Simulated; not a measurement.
# Simulated XPS, UPS and emission spectra of HfO2, part 2 of 3

Aim: the valence spectrum of HfO2 from He I to hard X-rays, and which orbitals make each feature.

DFT, PBE, plane-wave PAW, default files, scalar-relativistic (the session's first sound run).

So far. Step 2 (The base run): At this level the gap is 3.72 eV on the path.

## Step 3: With spin–orbit coupling

This step: DFT, PBE, plane-wave PAW, default files, with spin-orbit coupling.

Spin–orbit coupling splits and shifts levels of heavy atoms, so the bands are solved again with spinors.

input.yaml

```yaml
crystal:
  lattice:
    - [0.0, 2.5575, 2.5575]
    - [2.5575, 0.0, 2.5575]
    - [2.5575, 2.5575, 0.0]
  atoms:
    - { symbol: Hf, position: [0.0, 0.0, 0.0] }
    - { symbol: O, position: [0.75, 0.75, 0.75] }
    - { symbol: O, position: [0.25, 0.25, 0.25] }
kpoints:
  mp_grid: { grid: [10, 10, 10] }
  band_path:
    path:
      - [[0.0, 0.0, 0.0], [0.5, 0.0, 0.5], [0.625, 0.25, 0.625]]
      - [[0.375, 0.375, 0.75], [0.0, 0.0, 0.0], [0.5, 0.5, 0.5], [0.5, 0.25, 0.75], [0.5, 0.0, 0.5]]
    npoints: 15
scf:
  occupations: { method: fermi_dirac, width: 0.02 }
  n_extra_bands: 20
hamiltonian:
  xc: pbe
  pseudopotentials: { kind: paw_fr }
output:
  forces: true
  stress: true
  dos:
    projected: true
    de: 0.05
    e_range: [-28, 12]
    nscf_kmesh: { grid: [16, 16, 16] }
    method: { smearing: { sigma: 0.08, scheme: gaussian } }
  fatbands: true
magnetization:
  noncollinear: true
  spin_orbit: true
```

Run with:

```bash
$ dft run input.yaml --threads 2 --pin off --max-ram 4096MiB --backend cpu --events-out ev --progress --plain --runs-dir out
```

Numbers of over 12 decimals in the logs are rounded to 6 here.

The program printed:

```text
[...]
non-collinear run that drives no moment, with spin-orbit: no starting moment large enough to seed its density (crystal.atoms[].spin), no starting occupations that ask for one, no magnetisation constraint and no magnetic field, so the semilocal B_xc is pinned to zero
Crystal: 3 atoms, lattice volume = 33.456 Å³
Basis set: ecut = 420 eV, 645 PW (Γ), exchange–correlation on 50×50×50 points (8 copies of the dense FFT grid, shifted against one another)
Bands: 58, of which v1, the nominal top of the filled ones, is band 38 counted from 1 (37 counted from 0)
Symmetry: 48 space group operations + 48 with time reversal
[...]
k-points: 47 of 1000
Projection manifold: j_resolved (fully-relativistic pseudo-atomic orbitals)
[...]
SCF iter   1: F=—  HF=-16880.439181 eV  |F-HF|=—  |Δ(HF+E_count)|=         —  Δρ=8.02e-2  dr2=1.62e0  dr2_m=0.00e0 (ungated)  ethr=3.10e-3  |M|=0.00e0 ∫|m|=0.00e0 μB  |m|>n=0.0e0 m-floor=0.0e0 τ_xc=0.0e0  β_m=0.30  ⟨swp⟩=5.5  Hψ=5820  notcnv=0  defer=218
[...]
SCF iter   8: F=-16880.020377 eV  HF=-16880.020377 eV  |F-HF|=4.95e-9  |Δ(HF+E_count)|=   1.65e-7  Δρ=3.56e-6  dr2=2.01e-9  dr2_m=0.00e0 (ungated)  ethr=2.63e-10  |M|=0.00e0 ∫|m|=0.00e0 μB  |m|>n=0.0e0 m-floor=0.0e0 τ_xc=0.0e0  ⟨swp⟩=10.7  Hψ=7216  notcnv=0
SCF 1 converged in 8 iterations: F = -16880.020377 eV  dr2 = 2.01e-9
[...]
NSCF: frozen V_eff on 92 k-points
[...]
SCF converged after 8 iterations
Magnetization: |M| = 0.0000 μB,  M = (+0.0000, +0.0000, +0.0000) μB
Absolute magnetization: 0.0000 μB (∫|m|)
  site 0: m = (+0.0000, +0.0000, +0.0000) μB, |m| = 0.0000 μB  (R = 0.91 Å)
  site 1: m = (+0.0000, +0.0000, +0.0000) μB, |m| = 0.0000 μB  (R = 0.91 Å)
  site 2: m = (+0.0000, +0.0000, +0.0000) μB, |m| = 0.0000 μB  (R = 0.91 Å)
Free energy (F): -16880.020377 eV
[...]
Internal energy: -16880.020377 eV  (E = F + TS)
E sigma→0 (E₀):  -16880.020377 eV
Fermi energy:    17.388404 eV
[...]
--- Stress (GPa, compression-positive) ---
       -2.670817      -0.000000      -0.000000
        0.000000      -2.670817       0.000000
       -0.000000       0.000000      -2.670817
  P = ⅓ Tr σ = -2.6708 GPa (-26.708 kbar)
--- Band table (eV; the first three rows and the last of 47) ---
  k-point 0: bands = [... 34 lower, 14.9660, 14.9660, 14.9660, 14.9660, 19.3545, 19.3545, 19.3545, 19.3545, ... 16 higher]
  k-point 1: bands = [... 34 lower, 14.7204, 14.7204, 14.7828, 14.7828, 19.5241, 19.5241, 19.5503, 19.5503, ... 16 higher]
  k-point 2: bands = [... 34 lower, 14.2835, 14.2835, 14.3914, 14.3914, 19.8407, 19.8407, 19.9371, 19.9371, ... 16 higher]
  k-point 46: bands = [... 34 lower, 14.1125, 14.1125, 15.3446, 15.3446, 20.0676, 20.0676, 20.6289, 20.6289, ... 16 higher]
```

Run time: 49 s. Hardware: 2 threads of Arm Neoverse V2, shared host; peak memory 0.56 GiB.

This step gave:

```yaml
free_energy: -16880.0204 eV
pressure: -2.671 GPa
gap_on_the_k_mesh: 3.723 eV
share_of_occupied_states_in_no_projected_shell: 0.0031 of the occupied states in the window
gap_on_the_path: 3.724 eV
least_direct_gap_on_the_path: 3.724 eV
```

Electronic bands along the path, in eV, zero at the valence-band maximum; v1 is the highest filled band, c1 the lowest empty one:

| point | v4 | v3 | v2 | v1 | c1 | c2 | c3 | c4 |
| --- | --- | --- | --- | --- | --- | --- | --- | --- |
| Γ | -0.56 | -0.56 | -0.56 | -0.56 | 3.83 | 3.83 | 3.83 | 3.83 |
| 0.53 of the way | -0.82 | -0.82 | -0.67 | -0.67 | 4.35 | 4.35 | 4.59 | 4.59 |
| X | -1.51 | -1.51 | 0.00 | 0.00 | 3.72 | 3.72 | 5.31 | 5.31 |
| 0.47 of the way | -1.48 | -1.48 | -0.06 | -0.06 | 3.90 | 3.90 | 5.30 | 5.30 |
| U | -1.33 | -1.33 | -0.33 | -0.33 | 4.23 | 4.23 | 5.26 | 5.26 |
| jump to K | -1.33 | -1.33 | -0.33 | -0.33 | 4.23 | 4.23 | 5.26 | 5.26 |
| 0.47 of the way | -2.32 | -2.32 | -0.64 | -0.64 | 4.28 | 4.28 | 4.96 | 4.96 |
| Γ | -0.56 | -0.56 | -0.56 | -0.56 | 3.83 | 3.83 | 3.83 | 3.83 |
| 0.53 of the way | -1.52 | -1.52 | -1.38 | -1.38 | 4.45 | 4.45 | 4.61 | 4.61 |
| L | -1.91 | -1.91 | -1.69 | -1.69 | 4.39 | 4.39 | 4.63 | 4.63 |
| 0.53 of the way | -1.27 | -1.27 | -1.18 | -1.18 | 4.49 | 4.49 | 4.92 | 4.92 |
| W | -1.40 | -1.40 | -0.20 | -0.20 | 4.70 | 4.70 | 5.01 | 5.01 |
| 0.47 of the way | -1.46 | -1.46 | -0.11 | -0.11 | 4.17 | 4.17 | 5.24 | 5.24 |
| X | -1.51 | -1.51 | 0.00 | 0.00 | 3.72 | 3.72 | 5.31 | 5.31 |

Of the projections kept (Hf s, Hf d, Hf f, O s, O p, not projected), the largest for each band there; the rest of the weight can lie on other orbitals:

| point | v4 | v3 | v2 | v1 | c1 | c2 | c3 | c4 |
| --- | --- | --- | --- | --- | --- | --- | --- | --- |
| Γ | O p 0.98 | O p 0.98 | O p 0.98 | O p 0.98 | Hf d 0.99 | Hf d 0.99 | Hf d 0.99 | Hf d 0.99 |
| X | O p 0.79 | O p 0.79 | O p 0.99 | O p 0.99 | Hf d 0.69 | Hf d 0.69 | Hf d 0.98 | Hf d 0.98 |
| U | O p 0.90 | O p 0.90 | O p 0.96 | O p 0.96 | Hf d 0.73 | Hf d 0.73 | Hf d 0.92 | Hf d 0.92 |
| K | O p 0.90 | O p 0.90 | O p 0.96 | O p 0.96 | Hf d 0.73 | Hf d 0.73 | Hf d 0.92 | Hf d 0.92 |
| Γ | O p 0.98 | O p 0.98 | O p 0.98 | O p 0.98 | Hf d 0.99 | Hf d 0.99 | Hf d 0.99 | Hf d 0.99 |
| L | O p 0.96 | O p 0.96 | O p 0.96 | O p 0.96 | Hf d 0.98 | Hf d 0.98 | Hf d 0.97 | Hf d 0.97 |

Side by side:

| quantity | this run | base run | difference |
| --- | --- | --- | --- |
| gap on the path (eV) | 3.7235 | 3.7204 | 0.00310 |
| least direct gap on the path (eV) | 3.7235 | 3.7204 | 0.00310 |
| gap on the k-mesh (eV) | 3.7235 | 3.7204 | 0.00305 |

The path shows a direct gap of 3.72 eV (valence top at X, conduction bottom at X).

## Step 4: A hybrid functional

This step: DFT, PBE0, plane-wave PAW, default files, scalar-relativistic.

Exact exchange corrects much of the semilocal gap error, at a far higher cost.

input.yaml

```yaml
crystal:
  lattice:
    - [0.0, 2.5575, 2.5575]
    - [2.5575, 0.0, 2.5575]
    - [2.5575, 2.5575, 0.0]
  atoms:
    - { symbol: Hf, position: [0.0, 0.0, 0.0] }
    - { symbol: O, position: [0.75, 0.75, 0.75] }
    - { symbol: O, position: [0.25, 0.25, 0.25] }
kpoints:
  mp_grid: { grid: [8, 8, 8] }
scf:
  occupations: { method: fermi_dirac, width: 0.02 }
  n_extra_bands: 10
hamiltonian:
  xc: pbe0
  pseudopotentials: { kind: paw }
output:
  forces: true
  dos:
    projected: true
    de: 0.05
    e_range: [-28, 12]
    method: { smearing: { sigma: 0.15, scheme: gaussian } }
```

The program printed:

```text
[...]
Crystal: 3 atoms, lattice volume = 33.456 Å³
Basis set: ecut = 420 eV, 645 PW (Γ), exchange–correlation on 50×50×50 points (8 copies of the dense FFT grid, shifted against one another)
Bands: 29, of which v1, the nominal top of the filled ones, is band 19 counted from 1 (18 counted from 0)
Symmetry: 48 space group operations
[...]
k-points: 29 of 512
[...]
SCF iter   1: F=—  HF=-16861.409254 eV  |F-HF|=—  |Δ(HF+E_count)|=         —  Δρ=2.07e-3  dr2=8.17e-4  ethr=1.77e-3  ⟨swp⟩=2.0  Hψ=5161  notcnv=0
[...]
SCF iter   2: F=-16861.409796 eV  HF=-16861.409733 eV  |F-HF|=6.26e-5  |Δ(HF+E_count)|=   4.79e-4  Δρ=1.22e-3  dr2=2.66e-4  ethr=2.15e-6  ⟨swp⟩=4.0  Hψ=2174  notcnv=0  defer=23
SCF 1 stopped early in 2 iterations: F = -16861.409796 eV  dr2 = 2.66e-4
[...]
Frozen-core exchange: fock
SCF iter   1: F=—  HF=-16859.512575 eV  |F-HF|=—  |Δ(HF+E_count)|=         —  Δρ=1.14e-2  dr2=5.34e-2  ethr=7.01e-6  ⟨swp⟩=5.4  Hψ=3543  notcnv=0
[...]
SCF iter   6: F=-16859.476954 eV  HF=-16859.476966 eV  |F-HF|=1.16e-5  |Δ(HF+E_count)|=   2.05e-4  Δρ=2.11e-4  dr2=1.18e-5  ethr=7.11e-8  ⟨swp⟩=3.5  Hψ=1854  notcnv=0  defer=5
SCF 2 stopped early in 6 iterations: F = -16859.476954 eV  dr2 = 1.18e-5
[...]
hybrid outer 1: dexx = +2.259e-2 eV, tail = 1.11e-3 eV
Frozen-core exchange: fock
SCF iter   1: F=—  HF=-16859.476498 eV  |F-HF|=—  |Δ(HF+E_count)|=         —  Δρ=1.05e-4  dr2=1.22e-6  ethr=1.46e-5  ⟨swp⟩=2.9  Hψ=1708  notcnv=0
[...]
SCF iter   3: F=-16859.476502 eV  HF=-16859.476502 eV  |F-HF|=5.86e-9  |Δ(HF+E_count)|=   4.40e-8  Δρ=2.12e-5  dr2=5.25e-8  ethr=5.05e-10  ⟨swp⟩=2.1  Hψ=1438  notcnv=0  defer=1
SCF 3 converged in 3 iterations: F = -16859.476502 eV  dr2 = 5.25e-8
  Residual-converged pass: ⟨swp⟩=3.0  Hψ=1600  notcnv=0  max |occ|·‖R‖ = 6.6e-6 eV (tolerance 6.7e-6 eV)  dr2=5.25e-8  dr2_onsite=1.09e-8  max |Δocc| = 0.0e0
hybrid outer 2: dexx = +2.026e-6 eV, tail = 3.88e-7 eV, Δε = 8.17e-3 eV (about 5.78e-4 eV left of the loop's levels)
hybrid SCF converged: 2 outer / 9 inner (+2 warm-up), last move |dexx| = 2.03e-6 eV, tail = 3.88e-7 eV
Stability not checked: this state was not tested for a lower state beside it, because the functional holds exact exchange (a hybrid, or Hartree-Fock), whose exchange loop this test does not read (fock_operator; see scf.lower_state_search)
Free energy (F): -16859.476502 eV
Frozen-core exchange: fock
[...]
Internal energy: -16859.476502 eV  (E = F + TS)
E sigma→0 (E₀):  -16859.476502 eV
Fermi energy:    17.147047 eV
[...]
--- Band table (eV; the first three rows and the last of 29) ---
  k-point 0: bands = [... 15 lower, 8.4541, 13.4533, 13.4533, 13.4533, 20.3495, 20.3495, 21.9873, 27.0403, ... 6 higher]
  k-point 1: bands = [... 15 lower, 8.8925, 12.9728, 13.1781, 13.1781, 20.6277, 20.6277, 22.6185, 26.2557, ... 6 higher]
  k-point 2: bands = [... 15 lower, 9.9098, 11.9934, 12.6369, 12.6369, 21.0664, 21.0664, 23.3125, 25.6936, ... 6 higher]
  k-point 28: bands = [... 15 lower, 11.3514, 11.3514, 12.6260, 13.8972, 21.2472, 21.7102, 23.4761, 23.4761, ... 6 higher]
```

Elapsed: 18 s, on 2 threads; peak memory 2.4 GiB; 34 s of CPU time.

This step gave:

```yaml
free_energy: -16859.4765 eV
fermi_energy: 17.15 eV
gap_on_the_k_mesh: 6.059 eV
share_of_occupied_states_in_no_projected_shell: 0.0034 of the occupied states in the window
```

Simulated valence spectra by photon energy, shown to 13 eV, since a deeper line would dwarf them at some energies; the 100 % can be that line's tail at the edge; this run's widths, added to any smearing of the DOS itself: Gaussian 0.3 eV, Lorentzian 0.05 eV plus 0.08 an eV of depth. Table of intensity by binding energy, zero at the valence-band maximum; values in % of the maximum within 13 eV:

| binding energy (eV) | 60 eV | 250 eV | 1486.7 eV | 5950 eV |
| --- | --- | --- | --- | --- |
| -1.0 | 1.35 | 0.514 | 0.475 | 0.604 |
| -0.5 | 2.12 | 0.592 | 0.523 | 0.689 |
| 0.0 | 9.99 | 1.12 | 0.690 | 0.970 |
| 0.5 | 40.5 | 3.05 | 1.29 | 2.32 |
| 1.0 | 83.4 | 5.63 | 2.31 | 5.78 |
| 1.5 | 95.8 | 6.35 | 2.93 | 8.69 |
| 2.0 | 67.6 | 4.85 | 2.48 | 6.95 |
| 2.5 | 52.5 | 3.96 | 2.20 | 6.00 |
| 3.0 | 45.7 | 3.68 | 2.33 | 6.73 |
| 3.5 | 47.6 | 3.82 | 2.49 | 7.41 |
| 4.0 | 63.6 | 4.85 | 3.39 | 11.3 |
| 4.5 | 68.6 | 5.16 | 4.05 | 14.4 |
| 5.0 | 66.7 | 5.07 | 4.48 | 16.4 |
| 5.5 | 41.6 | 3.76 | 3.50 | 11.5 |
| 6.0 | 20.1 | 2.72 | 2.56 | 6.46 |
| 6.5 | 10.5 | 2.37 | 2.30 | 4.42 |
| 7.0 | 4.91 | 2.32 | 2.28 | 3.23 |
| 7.5 | 2.82 | 2.53 | 2.50 | 3.00 |
| 8.0 | 2.11 | 2.91 | 2.89 | 3.24 |
| 8.5 | 1.81 | 3.44 | 3.42 | 3.70 |
| 9.0 | 1.70 | 4.15 | 4.14 | 4.38 |
| 9.5 | 1.73 | 5.14 | 5.13 | 5.35 |
| 10.0 | 1.89 | 6.54 | 6.53 | 6.75 |
| 10.5 | 2.20 | 8.61 | 8.60 | 8.82 |
| 11.0 | 2.74 | 11.9 | 11.8 | 12.1 |
| 11.5 | 3.71 | 17.3 | 17.3 | 17.5 |
| 12.0 | 5.56 | 27.6 | 27.6 | 27.8 |
| 12.5 | 9.57 | 49.7 | 49.7 | 49.8 |

Spectra as before, but with a recipe of its own (widths, and in some runs the light), which changes peak heights and what is resolved: Gaussian 0.3 eV, Lorentzian 0.05 eV plus 0.08 times the binding energy, unpolarised light, analyser at 54.7°, Fermi edge at 77 K; some photon energies differ too.

Side by side:

| quantity | this run | base run | difference |
| --- | --- | --- | --- |
| gap on the k-mesh (eV) | 6.0589 | 3.7204 | 2.34 |

The two runs differ clearly in the gap on the k-mesh: 6.06 eV against 3.72 eV.

## Step 5: With r²SCAN

This step: DFT, r2SCAN, plane-wave PAW, default files, scalar-relativistic.

The run is repeated with r²SCAN on the same cell, to see how much the levels hang on the functional.

input.yaml, the sections that differ from step 4:

```yaml
kpoints:
  mp_grid: { grid: [10, 10, 10] }
  band_path:
    path:
      - [[0.0, 0.0, 0.0], [0.5, 0.0, 0.5], [0.625, 0.25, 0.625]]
      - [[0.375, 0.375, 0.75], [0.0, 0.0, 0.0], [0.5, 0.5, 0.5], [0.5, 0.25, 0.75], [0.5, 0.0, 0.5]]
    npoints: 15
hamiltonian:
  xc: r2scan
  pseudopotentials: { kind: paw }
output:
  forces: true
  stress: true
  dos:
    projected: true
    de: 0.05
    e_range: [-28, 12]
    nscf_kmesh: { grid: [16, 16, 16] }
  fatbands: true
# crystal, scf: as in step 4
```

The program printed:

```text
[...]
Crystal: 3 atoms, lattice volume = 33.456 Å³
Basis set: ecut = 500 eV, 869 PW (Γ), exchange–correlation on 108×108×108 points (64 copies of the dense FFT grid, shifted against one another)
Bands: 29, of which v1, the nominal top of the filled ones, is band 19 counted from 1 (18 counted from 0)
Symmetry: 48 space group operations
[...]
k-points: 47 of 1000
[...]
SCF iter   1: F=—  HF=-16876.104507 eV  |F-HF|=—  |Δ(HF+E_count)|=         —  Δρ=1.18e-2  dr2=4.37e-2  dr2_τ=2.19e-1  ethr=1.77e-3  ⟨swp⟩=5.1  Hψ=5341  notcnv=0  defer=2
[...]
SCF iter   7: F=-16876.160892 eV  HF=-16876.160892 eV  |F-HF|=2.63e-8  |Δ(HF+E_count)|=   1.50e-7  Δρ=1.69e-5  dr2=6.49e-8  dr2_τ=4.75e-9  ethr=2.63e-10  ⟨swp⟩=7.7  Hψ=6022  notcnv=0
SCF 1 converged in 7 iterations: F = -16876.160892 eV  dr2 = 6.49e-8
[...]
SCF converged after 7 iterations
Free energy (F): -16876.160892 eV
[...]
Internal energy: -16876.160892 eV  (E = F + TS)
E sigma→0 (E₀):  -16876.160892 eV
Fermi energy:    17.269319 eV
[...]
--- Stress (GPa, compression-positive) ---
       -8.426491       0.000000       0.000000
        0.000000      -8.426491      -0.000000
        0.000000      -0.000000      -8.426491
  P = ⅓ Tr σ = -8.4265 GPa (-84.265 kbar)
--- Band table (eV; the first three rows and the last of 47) ---
  k-point 0: bands = [... 15 lower, 9.8483, 14.5313, 14.5313, 14.5313, 19.4991, 19.4991, 21.3678, 25.8528, ... 6 higher]
  k-point 1: bands = [... 15 lower, 10.1168, 14.2306, 14.3533, 14.3533, 19.6749, 19.6749, 21.7765, 25.3862, ... 6 higher]
  k-point 2: bands = [... 15 lower, 10.8004, 13.5507, 13.9594, 13.9594, 20.0190, 20.0190, 22.4826, 24.7042, ... 6 higher]
  k-point 46: bands = [... 15 lower, 12.2734, 12.8766, 13.7405, 14.9723, 20.1814, 20.7988, 22.3784, 22.7801, ... 6 higher]
```

Wall time 8.3 s (2 threads); peak memory 0.43 GiB.

This step gave:

```
free energy                                    : -16876.1609 eV
Fermi energy                                   : 17.27 eV
pressure                                       : -8.426 GPa
gap on the k-mesh                              : 4.212 eV
share of occupied states in no projected shell : 0.0031 of the occupied states in the window
gap on the path                                : 4.212 eV
least direct gap on the path                   : 4.212 eV
```

Electronic bands along the path, in eV, zero at the valence-band maximum; v1 is the highest filled band, c1 the lowest empty one:

| point | v4 | v3 | v2 | v1 | c1 | c2 |
| --- | --- | --- | --- | --- | --- | --- |
| Γ | -5.31 | -0.63 | -0.63 | -0.63 | 4.34 | 4.34 |
| 0.53 of the way | -4.28 | -2.77 | -0.77 | -0.77 | 4.86 | 5.10 |
| X | -3.51 | -1.55 | -1.55 | 0.00 | 4.21 | 5.87 |
| 0.47 of the way | -3.49 | -1.71 | -1.50 | -0.06 | 4.39 | 5.85 |
| U | -3.37 | -2.24 | -1.36 | -0.34 | 4.70 | 5.79 |
| jump to K | -3.37 | -2.24 | -1.36 | -0.34 | 4.70 | 5.79 |
| 0.47 of the way | -3.01 | -2.96 | -2.35 | -0.66 | 4.77 | 5.45 |
| Γ | -5.31 | -0.63 | -0.63 | -0.63 | 4.34 | 4.34 |
| 0.53 of the way | -3.82 | -2.10 | -1.47 | -1.47 | 5.02 | 5.02 |
| L | -3.07 | -2.73 | -1.86 | -1.86 | 5.00 | 5.00 |
| 0.53 of the way | -3.43 | -2.29 | -1.28 | -1.22 | 4.97 | 5.41 |
| W | -2.59 | -2.59 | -1.41 | -0.21 | 5.17 | 5.54 |
| 0.47 of the way | -3.22 | -1.91 | -1.48 | -0.11 | 4.66 | 5.79 |
| X | -3.51 | -1.55 | -1.55 | 0.00 | 4.21 | 5.87 |

Of the projections kept (Hf s, Hf d, Hf f, O p, not projected), the largest for each band there; the rest of the weight can lie on other orbitals:

| point | v4 | v3 | v2 | v1 | c1 | c2 |
| --- | --- | --- | --- | --- | --- | --- |
| Γ | O p 0.66 | O p 0.98 | O p 0.98 | O p 0.98 | Hf d 1.00 | Hf d 1.00 |
| X | O p 0.96 | O p 0.79 | O p 0.79 | O p 0.98 | Hf d 0.70 | Hf d 1.00 |
| U | O p 0.90 | O p 0.76 | O p 0.90 | O p 0.96 | Hf d 0.74 | Hf d 0.93 |
| K | O p 0.90 | O p 0.76 | O p 0.90 | O p 0.96 | Hf d 0.74 | Hf d 0.93 |
| Γ | O p 0.66 | O p 0.98 | O p 0.98 | O p 0.98 | Hf d 1.00 | Hf d 1.00 |
| L | O p 0.82 | O p 0.93 | O p 0.96 | O p 0.96 | Hf d 0.98 | Hf d 0.98 |

The electronic bands as a text plot (rows in eV, shown from -8.0 to 5.9 only):

```
    5.6 |        ++++++++++++++++                     +++++++++++
    5.0 |   +++++         ++++++++++      +++++++++++++++++++
    4.4 |+++++   +++++++++        ++++++++                   ++++
    3.8 |
    3.3 |
    2.7 |
    2.1 |
    1.5 |
    1.0 |
    0.4 |
   -0.2 |          *******                               ********
   -0.8 |*********        *****************            **
   -1.4 |  *      ***********     ***     ****      *************
   -1.9 |   *    *     ***   **  **         * ********      ****
   -2.5 |    * **         **  ****           **  **** ******
   -3.1 |     *           **** **             ******   **   ***
   -3.7 |     *    *******   *** *           *      ***       ***
   -4.2 |    * ****      ****   * *        ** *********      *
   -4.8 |  ******            ********    *****       ********
   -5.4 |****    **       ***      *******               ***
   -6.0 |          *   ***                                  ***
   -6.6 |           ***                                        **
   -7.1 |
   -7.7 |
         Γ           X  U|K            Γ         L        W     X
```

The two runs compared:

| quantity | this run | base run | difference |
| --- | --- | --- | --- |
| gap on the path (eV) | 4.2123 | 3.7204 | 0.492 |
| least direct gap on the path (eV) | 4.2123 | 3.7204 | 0.492 |
| gap on the k-mesh (eV) | 4.2123 | 3.7204 | 0.492 |

One result that differs is the gap on the path, 4.21 eV against 3.72 eV.

At this level the gap is 4.21 eV on the path.

(Continued in part 3 of 3.)

[Logs are printed without paths, hosts, clocks, repeated set-up lines and the standing remarks that a program may print on its own settings, such as how far it seeks lower states.]

[Hosts, paths, dates, database ids (printed as entryN), source tags and the programs' standing remarks are cut or masked in the printed files.]

[Maps of the electrostatic potential energy from the program leave out the sawtooth potential of an applied field or a dipole correction, so their vacuum need not be flat; work functions include it.]

[Peak lists hold at most the 14 tallest peaks of each spectrum; further lines can be left out.]
